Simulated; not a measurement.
# Where V_F (site 2) puts its levels in the gap of CsCaF3 (Pm-3m)

Charge states of V_F (site 2) in CsCaF3 (Pm-3m), set against the band edges. Model: a cell of 60 host atoms with 1 F taken out.

Method: place-levels on PBEsol runs: charge-transition levels and formation energies with image-charge correction and potential alignment at the atomic sites.

## (1) Set-up

The cell holds 59 atoms: 12 Cs, 12 Ca and 35 F. Cell: a = 10.048 Å, b = 12.710 Å, c = 8.987 Å, α = 90.0°, β = 90.0°, γ = 108.4°. It derives from CsCaF3 (space group Pm-3m). Nearest the centre at fractional (0.667, 0.417, 0.500): Ca6 at 2.25 Å, Ca21 at 2.25 Å, F9 at 3.18 Å, F24 at 3.18 Å, Cs45 at 3.18 Å, Cs18 at 3.18 Å, F11 at 3.18 Å, F26 at 3.18 Å.

Screening for the image-charge correction: ε∞ = 2.41, ε0 = 9.75, from a response run on this crystal (DFPT, PBEsol) at that run's own cell.

The cell's shortest repeat is 9.0 Å.

## (2) The runs of each charge state

A transition level is the Fermi level at which two charge states cost the same, so each charge needs its own total energy, at its own relaxed structure.

Each atom starts 0.05 Å or so off its site in a random direction: a symmetric start keeps its symmetry, and would miss off-centre moves and Jahn–Teller distortions. Forces are taken at one point at (¼, ¼, ¼). The cell holds 1 electron more than the neutral one, with a uniform background that keeps it neutral on the whole.

The sampling was tested on the host first: at the k-points planned (1x1x1 shifted 0.25 0.25 0.25) its energy lies 0.000 eV an atom from the dense-mesh value, under the bound of 0.02 eV set for this test; that bounds the host's error, not the defect's.

One of the inputs; charge, spin and start change from state to state.

File qm1.relax/input.yaml:

```yaml
crystal:
  lattice:
    - [8.98746522, 4.49373261, 0.0]
    - [-8.98746522, 8.98746522, 0.0]
    - [0.0, 0.0, 8.98746522]
  atoms:
    - { symbol: Cs, position: [0.0, 0.0, 0.0] }
    - { symbol: Cs, position: [0.33333333, 0.33333333, 0.0] }
[... 1 atom line left out ...]
    - { symbol: Ca, position: [0.0, 0.25, 0.25] }
[... 1 atom line left out ...]
    - { symbol: Ca, position: [0.66666667, 0.41666667, 0.25] }
[... 2 atom lines left out ...]
    - { symbol: F, position: [0.83333333, 0.33333333, 0.25] }
[... 1 atom line left out ...]
    - { symbol: F, position: [0.5, 0.25, 0.25] }
[... 3 atom lines left out ...]
    - { symbol: F, position: [0.66666667, 0.41666667, 0.0] }
[... 1 atom line left out ...]
    - { symbol: Cs, position: [0.33333333, 0.33333333, 0.5] }
    - { symbol: Cs, position: [0.66666667, 0.16666667, 0.5] }
[... 2 atom lines left out ...]
    - { symbol: Ca, position: [0.66666667, 0.41666667, 0.75] }
[... 2 atom lines left out ...]
    - { symbol: F, position: [0.83333333, 0.33333333, 0.75] }
[... 1 atom line left out ...]
    - { symbol: F, position: [0.5, 0.25, 0.75] }
[... 1 atom line left out ...]
    - { symbol: F, position: [0.0, 0.25, 0.5] }
    - { symbol: F, position: [0.33333333, 0.08333333, 0.5] }
[... 7 atom lines left out ...]
    - { symbol: F, position: [0.5, 0.5, 0.25] }
[... 3 atom lines left out ...]
    - { symbol: F, position: [0.83333333, 0.58333333, 0.25] }
[... 3 atom lines left out ...]
    - { symbol: Cs, position: [0.0, 0.5, 0.5] }
[... 1 atom line left out ...]
    - { symbol: Cs, position: [0.66666667, 0.66666667, 0.5] }
[... 4 atom lines left out ...]
    - { symbol: F, position: [0.5, 0.5, 0.75] }
[... 3 atom lines left out ...]
    - { symbol: F, position: [0.83333333, 0.58333333, 0.75] }
    - { symbol: F, position: [0.0, 0.75, 0.5] }
    - { symbol: F, position: [0.33333333, 0.58333333, 0.5] }
    - { symbol: F, position: [0.66666667, 0.91666667, 0.5] }
  host:
    repeats: [1, 2, 2]
    atoms:
      - { symbol: Cs, position: [0.0, 0.0, 0.0] }
      - { symbol: Cs, position: [0.33333333, 0.66666667, 0.0] }
      # ... 13 more atoms of the perfect host
total_charge: -1
basis:
  ecutwfc: 420
  xc_grid: 2
hamiltonian:
  xc: pbesol
kpoints:
  mp_grid: { grid: [1, 1, 1], shift: [0.25, 0.25, 0.25] }
scf:
  occupations: { method: fixed }
  max_iter: 80
output:
  forces: true
  charged_corrections:
    epsilon: 2.41
    static_epsilon: 9.75
    defect_position: [0.666667, 0.416667, 0.5]
relax:
  f_tol: 0.02
  max_steps: 80
  random_displacement: { amplitude: 0.05, seed: 1585 }
checkpoint:
  write: "../qm1.relax.run"
  compress: false
  write_wavefunctions: true
  write_every: 100000
```

On the command line:

```
$ dft run input.yaml --threads 4 --pin off --max-ram 7536MiB --backend cpu --events-out ev --progress --plain --runs-dir out
```

Defect states can disperse in a cell of this size, so the energy is taken again at a 2×2×2 shifted mesh, on the relaxed structure.

The run of this state that the levels use, under PBEsol:

File qm1.point/input.yaml:

```yaml
crystal:
  checkpoint: "../qm1.relax.run"
  host: checkpoint
total_charge: -1
basis:
  ecutwfc: 420
  xc_grid: 2
hamiltonian:
  xc: pbesol
kpoints:
  mp_grid: { grid: [2, 2, 2], shift: [0.5, 0.5, 0.5] }
scf:
  occupations: { method: fermi_dirac, width: 0.01 }
  max_iter: 80
output:
  forces: true
  eigenvalues: true
  charged_corrections:
    epsilon: 2.41
    static_epsilon: 9.75
    defect_position: [0.666667, 0.416667, 0.5]
  eigenstates: { localisation: true }
  populations: true
  band_densities: [{ bands: [v1, v1] }, { bands: [c1, c1] }]
  write_density: true
  write_potential: true
  volumetric_format: npy
  elf: true
checkpoint:
  read: "../qm1.relax.run"
  write: "../qm1.point.run"
  compress: false
  write_wavefunctions: false
  write_every: 100000
```

Relaxations under PBEsol at one point at (¼, ¼, ¼); times on 4 threads of Arm Neoverse V2, shared host:

```tsv
charge	moment (μB)	occupations	outcome	steps	largest displacement against the far atoms (Å)	time
−1	0	fixed	converged	5	0.13	67 s
0	1	fixed	converged	4	0.05	1.9 min
+1	0	fixed	converged	5	0.19	65 s
```

Single points under PBEsol at a 2×2×2 shifted mesh; times on 4 threads of Arm Neoverse V2, shared host:

```tsv
charge	moment (μB)	occupations	outcome	time
−1	0	fermi-dirac	converged	94 s
0	1	fermi-dirac	converged	3 min
+1	0	fermi-dirac	converged	79 s
```

Distances (Å) from the ideal centre to the nearest atoms after relaxation with PBEsol:

```tsv
charge	moment (μB)	1.	2.	3.	4.	5.	6.
−1	0	Ca 2.18	Ca 2.19	Cs 3.21	Cs 3.21	Cs 3.22	Cs 3.22
0	1	Ca 2.26	Ca 2.27	F 3.18	F 3.18	F 3.18	F 3.19
+1	0	Ca 2.36	Ca 2.37	F 3.00	F 3.00	F 3.01	F 3.02
```

## (3) Placing the levels, PBEsol

A charged cell interacts with its images and the background, and its potential has another zero than the host's. place-levels removes the first by a point-charge model, screened by the static dielectric constant since the ions have relaxed around the charge, and the second by comparing potentials at atoms far from the defect.

The host is a run of the defect-free crystal in the same cutoffs, grids and k-points, so that basis and sampling errors cancel in part in the differences. Its band edges come from a run of the primitive cell that searches the zone for them. The host is run in a cell of 15 atoms on a matching mesh. Chemical potentials are energies per atom of F (F2 molecule), run with the same functional and cutoff.

File levels.point.yaml:

```yaml
host:
  run: host.point.run
  levels_from: { run: edges.point.run }
states: [qm1.point.run, q0_M1.point.run, qp1.point.run]
geometry_from:
  qm1.point.run: qm1.relax.run
  q0_M1.point.run: q0_M1.relax.run
  qp1.point.run: qp1.relax.run
chemical_potentials:
  F:
    energy: -797.642924
    dataset: <sha256 of the dataset>
epsilon: 2.41
static_epsilon: 9.75
vertical:
  - { from: qm1.point.run, to: qm1.point_neutral.run }
  - { from: qp1.point.run, to: qp1.point_neutral.run }
```

On the command line:

```
$ dft place-levels levels.point.yaml -- --threads 4 --pin off --max-ram 7536MiB
```

Numbers of over 12 decimals in the logs are rounded to 6 here.

Output:

```text
[... repeated set-up lines and file paths are left out, and long positions are rounded to six places ...]
(+1/0) 5.476 eV above the valence edge, 1.620 eV under the conduction edge
(0/-1) 6.857 eV above the valence edge, 0.239 eV under the conduction edge
formation energy of charge +1: +1.000 eV with the Fermi level at the valence edge
formation energy of charge 0: +6.476 eV with the Fermi level at the valence edge
formation energy of charge -1: +13.333 eV with the Fermi level at the valence edge
vertical -1 to 0: no energy, since no alignment is typed
  the change from vertical[0].from (qm1.point.run) to vertical[0].to (qm1.point_neutral.run): by its potential at epsilon 2.41 it stands at 0.667 0.416 0.500, with an rms radius of about 2.2 Å (1.3 1.6 0.9 Å across the planes of the cell's vectors); [...]
vertical +1 to 0: no energy, since no alignment is typed
  the change from vertical[1].from (qp1.point.run) to vertical[1].to (qp1.point_neutral.run): by its potential at epsilon 2.41 it stands at 0.666 0.417 0.500, with an rms radius of about 1.6 Å (0.8 1.1 0.9 Å across the planes of the cell's vectors); [...]
  edges by pbesol of host.levels_from (edges.point.run), its mesh sampled to repeats of 26.96 Å (the valence edge +0.030 eV and the conduction edge -0.477 eV from those of the host's own run), gap 7.096 eV; the host is sampled to repeats of 26.96 Å
  the defect's cells are sampled to repeats of 26.96 Å, like sampling
  charge +1: -116682.5863 eV with its correction of +0.091 eV, at epsilon 9.75, aligned at sites: -0.1084 eV, mean over 45 atomic sites at or beyond 4.49 Å from the defect at [0.6667, 0.4167, 0.5000], with -0.037465 for the charge's moments and without [...]
  charge 0: +0.000 eV for its dipole among its images, +0.000 omitted
  charge -1: -116664.8479 eV with its correction of +0.257 eV, at epsilon 9.75, aligned at sites: -0.0579 eV, mean over 45 atomic sites at or beyond 4.49 Å from the defect at [0.6667, 0.4167, 0.5000], with +0.025511 for the charge's moments and without [...]
  of states[2] (qp1.point.run): its displacements don't fall off away from the defect: farther atoms stand 0.073 Å off the host's places. [...]
  of states[1] (q0_M1.point.run): stability_check_not_made
  of states[0] (qm1.point.run): its displacements don't fall off away from the defect: farther atoms stand 0.049 Å off the host's places. [...]
  of vertical[0].from (qm1.point.run): its displacements don't fall off away from the defect: farther atoms stand 0.049 Å off the host's places. [...]
  of vertical[0].to (qm1.point_neutral.run): its displacements don't fall off away from the defect: farther atoms stand 0.049 Å off the host's places. [...]
  of vertical[1].from (qp1.point.run): its displacements don't fall off away from the defect: farther atoms stand 0.073 Å off the host's places. [...]
  of vertical[1].to (qp1.point_neutral.run): its displacements don't fall off away from the defect: farther atoms stand 0.073 Å off the host's places. [...]
```

The job ended after 0.27 s (4 threads of Arm Neoverse V2, shared host).

Under PBEsol the gap is 7.10 eV, (+1/0) 5.48, (0/−1) 6.86 eV.

Levels between the charges placed, in eV above the valence top:

```tsv
	gap (eV)	(+1/0)	(0/−1)
PBEsol	7.10	5.48	6.86
```

Corrections by state:

```tsv
charge	moment (μB)	image terms and alignment (eV)	band filling (eV)	ε used	over the lowest of its charge, as the program ranks them, band filling apart (eV)
+1	0.0	0.091	-	9.75	0.000
0	1.0	0.000	-	-	0.000
−1	0.0	0.257	-	9.75	0.000
```

The charged structures listed were also run neutral, and place-levels reads from each pair, by the potential or the spins, how wide the charge is by which they differ; that can be the carrier of either run.

```tsv
charge	rms radius (Å)	spread where it is widest against the cell (Å)	wide from (Å)	reading
+1	1.6	0.87	1.56	narrow
−1	2.2	1.34	1.65	narrow
```

The neutral runs of these pairs need not share the spin of the lowest neutral state, and very wide values only mean spread over the cell.

From the program's caveats on the states, each cut to its opening words:

- charge +1: its displacements don't fall off away from the defect: farther atoms stand 0.073 Å off the host's places
- charge 0 (1 μB): flagged: stability check not made
- charge −1: its displacements don't fall off away from the defect: farther atoms stand 0.049 Å off the host's places

Chemical potentials of the elements' reference phases, run alike. Formation energy by charge state (elemental references; gap 7.10 eV):

```tsv
charge	at valence top (eV)	at conduction bottom (eV)	correction included (eV)
+1	1.00	8.10	0.09
0	6.48	6.48	0.00
−1	13.33	6.24	0.26
```

(Fermi level (eV), lowest formation energy (eV)): (0.00, 1.00), (0.64, 1.64), (1.29, 2.29), (1.93, 2.93), (2.58, 3.58), (3.22, 4.22), (3.87, 4.87), (4.52, 5.52), (5.16, 6.16), (5.81, 6.48), (6.45, 6.48), (7.10, 6.24)

## (4) Effect of the sampling

The relaxations' own energies give the levels at their sampling, for comparison.

File levels.relax_mesh.yaml:

```yaml
host:
  run: host.relax.run
  levels_from: { run: edges.relax.run }
states: [qm1.relax.run, q0_M1.relax.run, qp1.relax.run]
chemical_potentials:
  F:
    energy: -797.642924
    dataset: <sha256 of the dataset>
```

On the command line:

```
$ dft place-levels levels.relax_mesh.yaml -- --threads 4 --pin off --max-ram 7536MiB
```

Output:

```text
(+1/0) 5.479 eV above the valence edge, 1.617 eV under the conduction edge
(0/-1) 6.887 eV above the valence edge, 0.209 eV under the conduction edge
formation energy of charge +1: +1.001 eV with the Fermi level at the valence edge
formation energy of charge 0: +6.479 eV with the Fermi level at the valence edge
formation energy of charge -1: +13.366 eV with the Fermi level at the valence edge
  edges by pbesol of host.levels_from (edges.relax.run), its mesh sampled to repeats of 26.96 Å (the valence edge +0.031 eV and the conduction edge -0.659 eV from those of the host's own run), gap 7.096 eV; the host is sampled to repeats of 13.48 Å
[... the lines on each state left out ...]
```

Elapsed: 0.11 s, on 4 threads.

Levels between neighbouring charges, in eV above the valence top:

```tsv
	gap (eV)	(+1/0)	(0/−1)
one point at (¼, ¼, ¼)	7.10	5.48	6.89
a 2×2×2 shifted mesh	7.10	5.48	6.86
```

Going from one point at (¼, ¼, ¼) to a 2×2×2 shifted mesh moves the levels that carry no band-filling term by up to 0.03 eV and formation energies against the elements by up to 0.03 eV.

## (5) place-levels, r2SCAN

r2SCAN on the same structure is run to see how far the result rests on the functional, though not on the errors that semilocal functionals share; the sampling changes too, to one point at (¼, ¼, ¼), so differences hold both changes.

File qm1.r2scan/input.yaml:

```yaml
crystal:
  checkpoint: "../qm1.relax.run"
  host: checkpoint
total_charge: -1
basis:
  ecutwfc: 500
  xc_grid: 2
hamiltonian:
  xc: r2scan
kpoints:
  mp_grid: { grid: [1, 1, 1], shift: [0.25, 0.25, 0.25] }
scf:
  occupations: { method: fermi_dirac, width: 0.01 }
  max_iter: 80
output:
  forces: true
  eigenvalues: true
  charged_corrections:
    epsilon: 2.41
    static_epsilon: 9.75
    defect_position: [0.666667, 0.416667, 0.5]
checkpoint:
  write: "../qm1.r2scan.run"
  compress: false
  write_wavefunctions: false
  write_every: 100000
```

Wall time 36 s (4 threads); peak memory 2.6 GiB.

File levels.r2scan.yaml:

```yaml
host:
  run: host.r2scan.run
  levels_from: { run: edges.r2scan.run }
states: [qm1.r2scan.run, q0_M1.r2scan.run, qp1.r2scan.run]
geometry_from:
  qm1.r2scan.run: qm1.relax.run
  q0_M1.r2scan.run: q0_M1.relax.run
  qp1.r2scan.run: qp1.relax.run
chemical_potentials:
  F:
    energy: -806.855705
    dataset: <sha256 of the dataset>
```

On the command line:

```
$ dft place-levels levels.r2scan.yaml -- --threads 4 --pin off --max-ram 7536MiB
```

Output:

```text
(+1/0) 5.869 eV above the valence edge, 2.289 eV under the conduction edge
(0/-1) 7.678 eV above the valence edge, 0.480 eV under the conduction edge
formation energy of charge +1: +1.009 eV with the Fermi level at the valence edge
formation energy of charge 0: +6.877 eV with the Fermi level at the valence edge
formation energy of charge -1: +14.556 eV with the Fermi level at the valence edge
  edges by r2scan of host.levels_from (edges.r2scan.run), its mesh sampled to repeats of 26.96 Å (the valence edge +0.028 eV and the conduction edge -0.641 eV from those of the host's own run), gap 8.158 eV; the host is sampled to repeats of 13.48 Å
[... the lines on each state left out ...]
```

It took 0.16 s on 4 threads.

Under r2SCAN the gap is 8.16 eV, (+1/0) 5.87, (0/−1) 7.68 eV.

## (6) Another choice

In this try the input is made faulty on purpose, to show what that does.

Another version of the file is tried.

levels.try0.yaml is levels.point.yaml with these lines changed:

```diff
+defect_position:
+  qm1.point.run: [0.7867, 0.5367, 0.62]
+  qp1.point.run: [0.1667, 0.9167, 0.0]
```

On the command line:

```
$ dft place-levels levels.try0.yaml -- --threads 4 --pin off --max-ram 7536MiB
```

Output:

```text
Error: states: the alignment at the far atoms does not stand for every charged run (states[2] (qp1.point.run): no potential alignment: what the cell's atoms and the host's sites leave over but for strayed atoms and the sites that these left (strays included: [...]
```

It took 0.26 s on 4 threads of Arm Neoverse V2, shared host.

The change: the charge placed away from the defect.

No levels were formed: the file was rejected.

## (7) A changed set-up

In this try the input is made faulty on purpose, to show what that does.

Another version of the file is tried.

levels.try1.yaml is levels.point.yaml with these lines changed:

```diff
-  run: host.point.run
+  run: qm1.point.run
```

On the command line:

```
$ dft place-levels levels.try1.yaml -- --threads 4 --pin off --max-ram 7536MiB
```

Output:

```text
Error: host (qm1.point.run): the run's cell bears a charge of -1 e: a host is neutral
```

It took 0.05 s on 4 threads of Arm Neoverse V2, shared host.

The change: a defect cell named as host.

No levels were formed: the file was rejected.

## (8) Side by side

Levels between neighbouring charges, in eV above each run's own valence top:

```tsv
	gap (eV)	(+1/0)	(0/−1)	CPU time a state at this stage (restarts are quicker than cold starts)
PBEsol, 2×2×2 shifted mesh	7.10	5.48	6.86	7.3 min
r2SCAN on PBEsol structures, (¼, ¼, ¼)	8.16	5.87	7.68	4 min
```

## (9) Summary of results

```yaml
gap_of_the_host: 7.10 eV (PBEsol)
level_plus_1_over_0: 5.48 eV above the valence top
level_0_minus_1: 6.86 eV above the valence top
lowest_of_the_charges_placed_just_above_the_valence_top_0p02_ev: +1
lowest_of_the_charges_placed_just_below_the_conduction_bottom_0p02_ev: −1
lowest_formation_energy_at_mid_gap_of_the_charges_run_elemental_references: 4.55 eV
```

In words: Of the charges placed (−1, 0 and +1), the lowest changes at 5.48 eV (+1/0) and 6.86 eV (0/−1) above the valence top, in a gap of 7.10 eV. (0/−1) lies nearer to a band edge than the share of the finite-size correction in it (0.26 eV), and that correction holds for a localised charge alone. Charges above +1 and below −1 were not placed, so these runs say nothing of levels that involve them. States placed: +1 at 0 μB; 0 at 1 μB; −1 at 0 μB. Other spin states or structures, where not listed, weren't placed. Going from one point at (¼, ¼, ¼) to a 2×2×2 shifted mesh moves the levels that carry no band-filling term by up to 0.03 eV and formation energies against the elements by up to 0.03 eV. Keep in mind: the images are only 9.0 Å apart; PBEsol makes the gap too small and tends to spread out bound carriers; where a gas molecule sets a chemical potential or the host's formation energy, its binding is uncorrected; spin–orbit coupling, which can matter with heavy atoms, is left out.

[Logs are printed without paths, hosts, clocks, repeated set-up lines and the standing remarks that a program may print on its own settings, such as how far it seeks lower states.]

[Hosts, paths, dates, database ids (printed as entryN), source tags and the programs' standing remarks are cut or masked in the printed files.]

[Where a table of states has a column of steps, it counts the stored structures, which are thinned; the runs took as many ionic steps or more.]

[A defect's name tells the site on which it was built; relaxed atoms can leave that site.]

[For some hosts the program warned that the k-mesh of the response run may be too coarse for force constants and the static dielectric constant; such warnings are not shown here.]
